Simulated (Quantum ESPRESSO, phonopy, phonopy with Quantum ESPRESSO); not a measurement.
# Calculated records

## BAs (F-43m): a volume series of phonon spectra

Symmetry: F-43m, No. 216, cubic system. The conventional cell has a = 4.743 Å, b = 4.743 Å, c = 4.743 Å, α = 90.00°, β = 90.00°, γ = 90.00°. Nearest to B lie 4 As at 2.05 Å. Nearest to As lie 4 B at 2.05 Å. Farther neighbours are not listed.

```yaml
method: DFT LDA, scalar-relativistic, plane waves, GBRV ultrasoft pseudopotentials
program: Quantum ESPRESSO 7.5, phonopy with Quantum ESPRESSO 4.10.0 / 7.5 and phonopy 4.10.0
settings_of_one_run: cutoff 30 Ry, 9×9×9 k-mesh, fixed occupations, 3×3×3 supercell, supercell k mesh 3×3×3, displacement 0.02 Å
notes: The printed pressures lie 0.68 GPa below −dE/dV of the same runs on average, in a series that spans 11 GPa: energy and stress disagree, as they do when the basis is incomplete, so the pressures are not converged. The supercell is 8.3 Å across at its narrowest and was not tested against a larger one: only its own wavevectors are exact, and acoustic branches between them, with the entropy at low temperature, can be off.
volume_expansion_coefficient_at_300_k: 11.51 1e-6/K
isothermal_bulk_modulus_at_300_k: 142.5 GPa
c_p_at_300_k: 17.11 J/mol-atom/K
grueneisen_parameter_at_300_k: 0.782
mean_mode_grueneisen_parameter_at_300_k: 0.762
```

Near room temperature BAs expands by 11.5 × 10⁻⁶/K in volume by LDA, with C_P = 17.1 J/(mol K) per mole of atoms and B_T = 142 GPa. C_P at room temperature is 69 % of the classical 3R an atom, so the stiffest modes are still partly frozen out.

Wall times in the study that this comes from, which may hold more runs than are used here (LDA, BAs, cutoff 30 Ry), on shared hosts:

| program | run | atoms | k-mesh | supercell | hardware | runs | wall time |
| --- | --- | --- | --- | --- | --- | --- | --- |
| Quantum ESPRESSO's pw.x | SCF | 2 | 6×6×6 | – | 8 MPI ranks of Arm Neoverse V1 | 1 | 1.1 s |
| Quantum ESPRESSO's pw.x | cell relaxation | 2 | 10×10×10 | – | 8 MPI ranks of Arm Neoverse V1 | 1 | 3.9 s |
| Quantum ESPRESSO's pw.x | SCF | 2 | 12×12×12 | – | 8 MPI ranks of Arm Neoverse V1 | 6 | 1.8 s each |
| Quantum ESPRESSO's ph.x | phonons by linear response | 2 | 12×12×12 | – | 8 MPI ranks of Arm Neoverse V1 | 6 | 14 to 15 s each |
| Quantum ESPRESSO's pw.x | SCF | 54 in the unit cell | 3×3×3 | 3×3×3 | 4 MPI ranks of Arm Neoverse V1 | 7 | 8.9 to 9.3 min each |

Each time is that of one step. Some steps read the files of earlier runs, which need not all be listed here.

[Logs are printed without paths, hosts, clocks, repeated set-up lines and the standing remarks that a program may print on its own settings, such as how far it seeks lower states.]

[Hosts, paths, dates, database ids (printed as entryN), source tags and the programs' standing remarks are cut or masked in the printed files.]

[A step with changed settings may run another functional than the one named; its input shows which.]
